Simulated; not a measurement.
# Cost against accuracy in the optics of CdBr2 (model structure), part 2 of 2

Aim: to see which settings the spectrum of CdBr2 (model structure) depends on, and what each costs. The structure is a model built here, which may or may not match a known phase.

DFT, PBE, plane-wave PAW, default files, scalar-relativistic, independent-particle optical response without local fields.

So far. Step 4 (Functional PBEsol): The static polarisability goes from 1.37 to 1.40 Å, the least direct gap goes from 3.07 to 3.01 eV, the onset goes from 3.07 to 3.01 eV and the strongest peak goes from 9.35 to 9.27 eV, at about the same cost. Step 5 (Spin-orbit coupling): The static polarisability goes from 1.37 to 1.38 Å, the least direct gap goes from 3.07 to 2.94 eV, the onset goes from 3.07 to 2.94 eV and the strongest peak goes from 9.35 to 9.37 eV, at 5.6 times the base run's time.

### Step 6. A changed input

In this try the input is made faulty on purpose, to show what that does.

This step: DFT, PBE, plane-wave PAW, default files, scalar-relativistic, independent-particle optical response without local fields.

input.yaml reads:

```yaml
crystal:
  lattice:
    - [4.2070660855, 0.0, 0.0]
    - [0.0, 4.2070660855, 0.0]
    - [0.0, 0.0, 18.22]
  atoms:
    - { symbol: Cd, position: [0.0, 0.0, 0.5] }
    - { symbol: Br, position: [0.02376953, 0.5, 0.58826413] }
    - { symbol: Br, position: [0.0, 0.5, 0.5882641347] }
kpoints:
  mp_grid: { grid: [6, 6, 1] }
scf:
  occupations: { method: fixed }
  max_iter: 80
hamiltonian:
  xc: pbe
  pseudopotentials: { kind: paw }
output:
  optics:
    e_range: [0, 12]
    de: 0.05
    sigma: 0.15
    nscf_kmesh: { grid: [12, 12, 1] }
    bands: { spectra_wanted_up_to: 12 }
```

The run is started by

```sh
$ dft run input.yaml --threads 4 --pin off --max-ram 8192MiB --backend cpu --events-out ev --progress --plain --runs-dir out
```

Numbers of over 12 decimals in the logs are rounded to 6 here.

What it wrote:

```text
[...]
Crystal: 3 atoms, lattice volume = 322.483 Å³
Basis set: ecut = 420 eV, 6249 PW (Γ)
Bands: 21, of which v1, the nominal top of the filled ones, is band 17 counted from 1 (16 counted from 0)
Symmetry: 2 space group operations
[...]
k-points: 16 of 36 (time reversal used)
[...]
SCF iter   1: F=—  HF=-70360.925143 eV  |F-HF|=—  |Δ(HF+E_count)|=         —  Δρ=5.70e0  dr2=8.27e4  ethr=1.77e-3  ⟨swp⟩=39.8  Hψ=13243  notcnv=0  defer=58
[...]
SCF iter  30: F=-7575.442466 eV  HF=-7575.442466 eV  |F-HF|=8.19e-12  |Δ(HF+E_count)|=  3.64e-12  Δρ=3.96e-8  dr2=6.91e-12  ethr=1.00e-12  ⟨swp⟩=21.1  Hψ=3001  notcnv=0
SCF 1 converged in 30 iterations: F = -7575.442466 eV  dr2 = 6.91e-12
[...]
NSCF: frozen V_eff on 49 k-points
[...]
output.optics treated this state as an insulator: at every k-point that it summed the same number of bands is full, by the fillings or by a gap over which no carriers count (output.optics.smearing_carriers). But over those k-points and any high-symmetry points off the mesh that the run solved, at its own density, the highest filled band and the lowest empty one do not stand apart: band 16 reaches -1.7379 eV at k = (0.1667, -0.5000, 0.0000) and band 17 falls to -2.0153 eV at k = (0.4167, 0.1667, 0.0000) (bands counted from 0, k in fractional coordinates): by these levels they overlap by 0.277 eV. [rest of the remark cut]
output.optics: what the bands over the 62 summed would add to eps1, eps2 and the energy-loss function is held between a lower and an upper bound (11 Lanczos steps). eps1, eps2 and their loss function (loss_summed_bands) are given on every row as the summed bands alone make them. Along an axis, on a row where the two bounds hold the loss function to about 1 % of the greater of itself and 0.5 % of |1/eps|, its cell (loss_completed) is given, with the completed eps1 and eps2 that it is formed of (a cell that is left empty reads nan in the table and null in the record). The two bounds hold it so along every axis on all 241 rows up to 12.000 eV. [rest of the remark cut]
SCF converged after 30 iterations
Free energy (F): -7575.442466 eV
[...]
Internal energy: -7575.442466 eV  (E = F + TS)
E sigma→0 (E₀):  -7575.442466 eV
Fermi energy:    -1.737898 eV
[...]
--- Band table (eV; the first three rows and the last of 16) ---
  k-point 0: bands = [... 13 lower, -4.2946, -2.5485, -2.1898, -2.0116, -1.8212, -1.6766, 0.4661, 2.2918]
  k-point 1: bands = [... 13 lower, -4.0361, -2.3983, -2.2233, -1.9297, -1.8428, -1.7146, 0.6511, 2.5406]
  k-point 2: bands = [... 13 lower, -3.7627, -2.3171, -2.0028, -1.9751, -1.6718, -1.3938, 1.0244, 2.3249]
  k-point 15: bands = [... 13 lower, -3.2687, -2.7477, -1.9923, -1.8425, -1.4233, 0.1293, 1.4635, 2.3537]
```

Elapsed: 71 s, on 4 threads of Intel Xeon Platinum 8259CL at 2.50GHz (Skylake/Cascade Lake), shared host; peak memory 1.5 GiB.

In the SCF lines HF is the Harris–Foulkes energy and dr2 the Hartree energy of the density residual, in eV; the loop may stop once dr2 is under the threshold and the program's other checks hold. Hψ counts applications of the Hamiltonian.

The run finished. A setting was moved off its sound value on purpose, so it serves as a test and not as the result.

The fault put into the input: atoms that overlap (crystal.atoms[1].position = [0.02376953, 0.5, 0.58826413]).

The base run's input doesn't have this fault.

The static polarisability goes from 1.37 to 240 Å, the least direct gap goes from 3.07 to 0.0102 eV and the onset goes from 3.07 to 0.0102 eV, at 2.8 times the base run's time.

The absorbance of the free sheet has structure finer than the step of the table below, so its rows give means over 0.25 eV, whole bins alone (the curve runs from 0 to 12 eV). Peaks (eV: height): sound run 4.600: 7.91, 7.400: 10.6, 8.050: 9.65, 9.350: 13.9; this run 0.150: 13.5, 4.150: 4.51.

The runs together. Absorbance of the free sheet against photon energy; means over each step:

```
photon energy (eV)  sound run (%)  this run (%)
              0.25              0          9.85
              0.50              0          3.55
              0.75              0          2.56
              1.00              0          1.15
              1.25              0         0.756
              1.50              0         0.633
              1.75              0         0.297
              2.00              0         0.328
              2.25              0          1.34
              2.50              0          1.83
              2.75        0.00912          1.79
              3.00          0.426          1.50
              3.25           1.32          1.22
              3.50           1.45         0.750
              3.75           1.53         0.827
              4.00           1.98          3.05
              4.25           2.89          4.29
              4.50           6.15          4.05
              4.75           6.44          4.12
              5.00           3.98          3.36
              5.25           3.20          2.36
              5.50           3.16          2.03
              5.75           3.55          1.85
              6.00           4.35          1.83
              6.25           3.89          1.73
              6.50           3.79          1.26
              6.75           5.29          1.22
              7.00           7.98          1.33
              7.25           9.63          1.44
              7.50           9.41          1.64
              7.75           8.13          1.49
              8.00           9.52          1.42
              8.25           9.01          1.46
              8.50           6.12          1.63
              8.75           6.68          1.82
              9.00           9.85          2.04
              9.25           13.2          1.70
              9.50           12.8          1.66
              9.75           10.6          1.68
             10.00           9.46          2.05
             10.25           7.86          2.67
             10.50           6.45          3.42
             10.75           5.77          3.08
             11.00           6.23          2.56
             11.25           6.39          2.37
             11.50           7.01          2.82
             11.75           6.62          5.98
```

### Step 7. Uniaxial strain, x +6.0 %

How does the response follow a deformation of the cell?

input.yaml, the sections that differ from step 6:

```yaml
crystal:
  lattice:
    - [4.4594900506, 0.0, 0.0]
    - [0.0, 4.2070660855, 0.0]
    - [0.0, 0.0, 18.22]
  atoms:
    - { symbol: Cd, position: [0.0, 0.0, 0.5] }
    - { symbol: Br, position: [0.5, 0.0, 0.4117358653] }
    - { symbol: Br, position: [0.0, 0.5, 0.5882641347] }
scf:
  occupations: { method: fixed }
# kpoints, hamiltonian, output: as in step 6
```

What it wrote:

```text
[...]
Crystal: 3 atoms, lattice volume = 341.832 Å³
Basis set: ecut = 420 eV, 6681 PW (Γ)
Bands: 21, of which v1, the nominal top of the filled ones, is band 17 counted from 1 (16 counted from 0)
[...]
k-points: 16 of 36
[...]
SCF 1 converged in 9 iterations: F = -13823.342431 eV  dr2 = 8.11e-12
[...]
SCF converged after 9 iterations
Free energy (F): -13823.342431 eV
[...]
Fermi energy:    -4.169893 eV
[...]
(head of the table of spectra)
# eps_inf(xx yy zz) = 1.968555 1.909541 1.910315
# eps_inf_bands = all
# eps_inf_summed_bands(xx yy zz) = 1.926326 1.867302 1.868410
# eps_inf_completed(xx yy zz) = 1.968555 1.909541 1.910315
# k_sum = mesh_cells
# eps2_relative_error = 0.0095
# eps_inf_relative_error = 0.0042
# f_sum_n_eff(xx yy zz) = 15.897539 15.939080 15.989155 of n_electrons = 34.000000
# f_sum_n_eff_momentum_only(xx yy zz) = 14.052723 14.095890 14.085381
# n_bands = 55
# n_bands_set_by = photon_energy
# valid_up_to_ev = 16.597878
# evaluated_top_ev = 119.900000
# all_electron_strengths = true
# band_completion = completed
# lanczos_steps = 9
# wanted_up_to_ev = 12.000000
# change_inside_cells = 0.0006 (estimated)
```

The job ended after 44 s (4 threads; peak memory 1.5 GiB; 2.8 min of CPU time).

Read-outs, printed or worked out from the files:

- static polarisability along x: 1.404 Å
- onset (0.5 % absorbance, or the direct gap if higher): 2.967 eV
- strongest absorbance peak: 9.405 eV
- peak absorbance: 12.28 %
- least direct gap on the mesh: 2.696 eV
- bands summed: 55
- spectra valid up to: 16.60 eV
- program's estimate of the k-sum error in Im epsilon: 0.95 %
- electrons in the f-sum: 15.90

The atoms keep their fractional positions in the strained cell; they aren't relaxed.

The static polarisability goes from 1.37 to 1.40 Å, the least direct gap goes from 3.07 to 2.70 eV, the onset goes from 3.07 to 2.97 eV and the strongest peak goes from 9.35 to 9.40 eV, at 1.8 times the base run's time.

### Step 8. Open boundary along the normal

A sheet's results per area should not hang on the cell's height; this step tests that.

input.yaml: that of step 7 with these lines changed.

```diff
@@ -2,3 +2,3 @@
   lattice:
-    - [4.4594900506, 0.0, 0.0]
+    - [4.2070660855, 0.0, 0.0]
     - [0.0, 4.2070660855, 0.0]
@@ -9,2 +9,3 @@
     - { symbol: Br, position: [0.0, 0.5, 0.5882641347] }
+  periodic: [true, true, false]
 kpoints:
```

What it wrote:

```text
[...]
Crystal: 3 atoms, lattice volume = 535.101 Å³
Basis set: ecut = 420 eV, 10337 PW (Γ)
Bands: 21, of which v1, the nominal top of the filled ones, is band 17 counted from 1 (16 counted from 0)
[...]
k-points: 10 of 36
[...]
SCF 1 converged in 9 iterations: F = -13823.402022 eV  dr2 = 1.90e-12
[...]
SCF converged after 9 iterations
Free energy (F): -13823.402022 eV
[...]
Fermi energy:    -7.225658 eV
[...]
(head of the table of spectra)
# eps_inf(xx yy zz) = 1.569212 1.569212 1.559919
# eps_inf_bands = all
# eps_inf_summed_bands(xx yy zz) = 1.541885 1.541885 1.533137
# eps_inf_completed(xx yy zz) = 1.569212 1.569212 1.559919
# k_sum = mesh_cells
# eps2_relative_error = 0.0006
# eps_inf_relative_error = 0.0048
# f_sum_n_eff(xx yy zz) = 15.885257 15.885257 16.022601 of n_electrons = 34.000000
# f_sum_n_eff_momentum_only(xx yy zz) = 14.019732 14.019732 14.086170
# n_bands = 63
# n_bands_set_by = photon_energy
# valid_up_to_ev = 16.643716
# evaluated_top_ev = 119.800000
# all_electron_strengths = true
# band_completion = completed
# lanczos_steps = 8
# wanted_up_to_ev = 12.000000
# change_inside_cells = 0.0005 (estimated)
```

Run time: 48 s. Hardware: 4 threads; peak memory 1.6 GiB; 3.1 min of CPU time.

This step gave:

* static polarisability along x: 1.369 Å
* onset (0.5 % absorbance, or the direct gap if higher): 3.073 eV
* strongest absorbance peak: 9.306 eV
* peak absorbance: 13.78 %
* least direct gap on the mesh: 3.073 eV
* bands summed: 63
* spectra valid up to: 16.64 eV
* program's estimate of the k-sum error in Im epsilon: 0.06 %
* electrons in the f-sum: 15.89

The absorbance of the free sheet has structure finer than the step of the table below, so its rows give means over 0.5 eV, whole bins alone (the curve runs from 0 to 12 eV). Peaks (eV: height): base run 4.60: 7.91, 7.40: 10.6, 8.05: 9.65, 9.35: 13.9; open boundary along the normal 4.60: 7.91, 7.40: 10.5, 8.15: 9.91, 9.30: 13.8.

The runs together. Table of absorbance of the free sheet by photon energy; means over each step:

```
photon energy (eV)  base run (%)  open boundary along the normal (%)
               2.5        1.1e-4                              1.1e-4
               3.0         0.522                               0.522
               3.5          1.46                                1.46
               4.0          2.02                                2.02
               4.5          5.72                                5.72
               5.0          4.20                                4.20
               5.5          3.22                                3.22
               6.0          4.15                                4.15
               6.5          3.95                                3.95
               7.0          7.77                                7.78
               7.5          9.15                                9.06
               8.0          9.26                                9.42
               8.5          6.67                                6.64
               9.0          9.94                                9.87
               9.5          12.6                                12.6
              10.0          9.39                                9.02
              10.5          6.53                                6.98
              11.0          6.12                                5.97
              11.5          6.87                                6.78
```

The static polarisability stays at 1.37 Å, the least direct gap stays at 3.07 eV, the onset stays at 3.07 eV and the strongest peak goes from 9.35 to 9.31 eV, at 1.9 times the base run's time.

### Step 9. Runs side by side

Missteps, static runs and runs along another axis are left out of this table.

Times are for 4 threads of Intel Xeon Platinum 8259CL at 2.50GHz (Skylake/Cascade Lake), shared host. The series side by side:

```
no.                             run  least direct gap on the mesh (eV)  static polarisability along x (Å)  onset (0.5 % absorbance, or the direct gap if higher) (eV)  strongest absorbance peak (eV)     time  memory (GiB)
  1                        spectrum                              3.073                              1.370                                                       3.073                           9.346     25 s           1.2
  2               functional PBEsol                              3.012                              1.398                                                       3.012                           9.269     24 s           1.2
  3             spin-orbit coupling                              2.938                              1.376                                                       2.943                           9.368  2.3 min           2.5
  4       uniaxial strain, x +6.0 %                              2.696                              1.404                                                       2.967                           9.405     44 s           1.5
  5  open boundary along the normal                              3.073                              1.369                                                       3.073                           9.306     48 s           1.6
```

### Step 10. Results

| Item | Value |
| --- | --- |
| static polarisability along x | 1.37 Å |
| onset (0.5 % absorbance, or the direct gap if higher) | 3.07 eV |
| strongest absorbance peak | 9.35 eV |
| peak absorbance | 13.9 % |

In words: The static polarisability, missteps apart, moves most in “uniaxial strain, x +6.0 %” (+3 %) and “functional PBEsol” (+2 %). It changes by under 1 % in “spin-orbit coupling” and “open boundary along the normal”. Lines 0.15 eV wide carry a tail of absorption under the direct gap, past the threshold already at 3.03 eV. Across the runs of step 9 the least direct gap on the mesh runs from 2.70 eV (uniaxial strain, x +6.0 %) to 3.07 eV (spectrum), while the wall time spans a factor of 5.8. Excitons and phonon-assisted transitions are missing, and so are local fields; PBE gaps are as a rule too small, which pulls the onset down and the polarisability up. In the base run ε includes the program's bounded estimate of what the bands above those summed add. In the base run the cell is 18.2 Å high, and the in-plane polarisability is (ε − 1) times that height over 4π; a run in another cell uses its own height.

[Logs are printed without paths, hosts, clocks, repeated set-up lines and the standing remarks that a program may print on its own settings, such as how far it seeks lower states.]

[Hosts, paths, dates, database ids (printed as entryN), source tags and the programs' standing remarks are cut or masked in the printed files.]
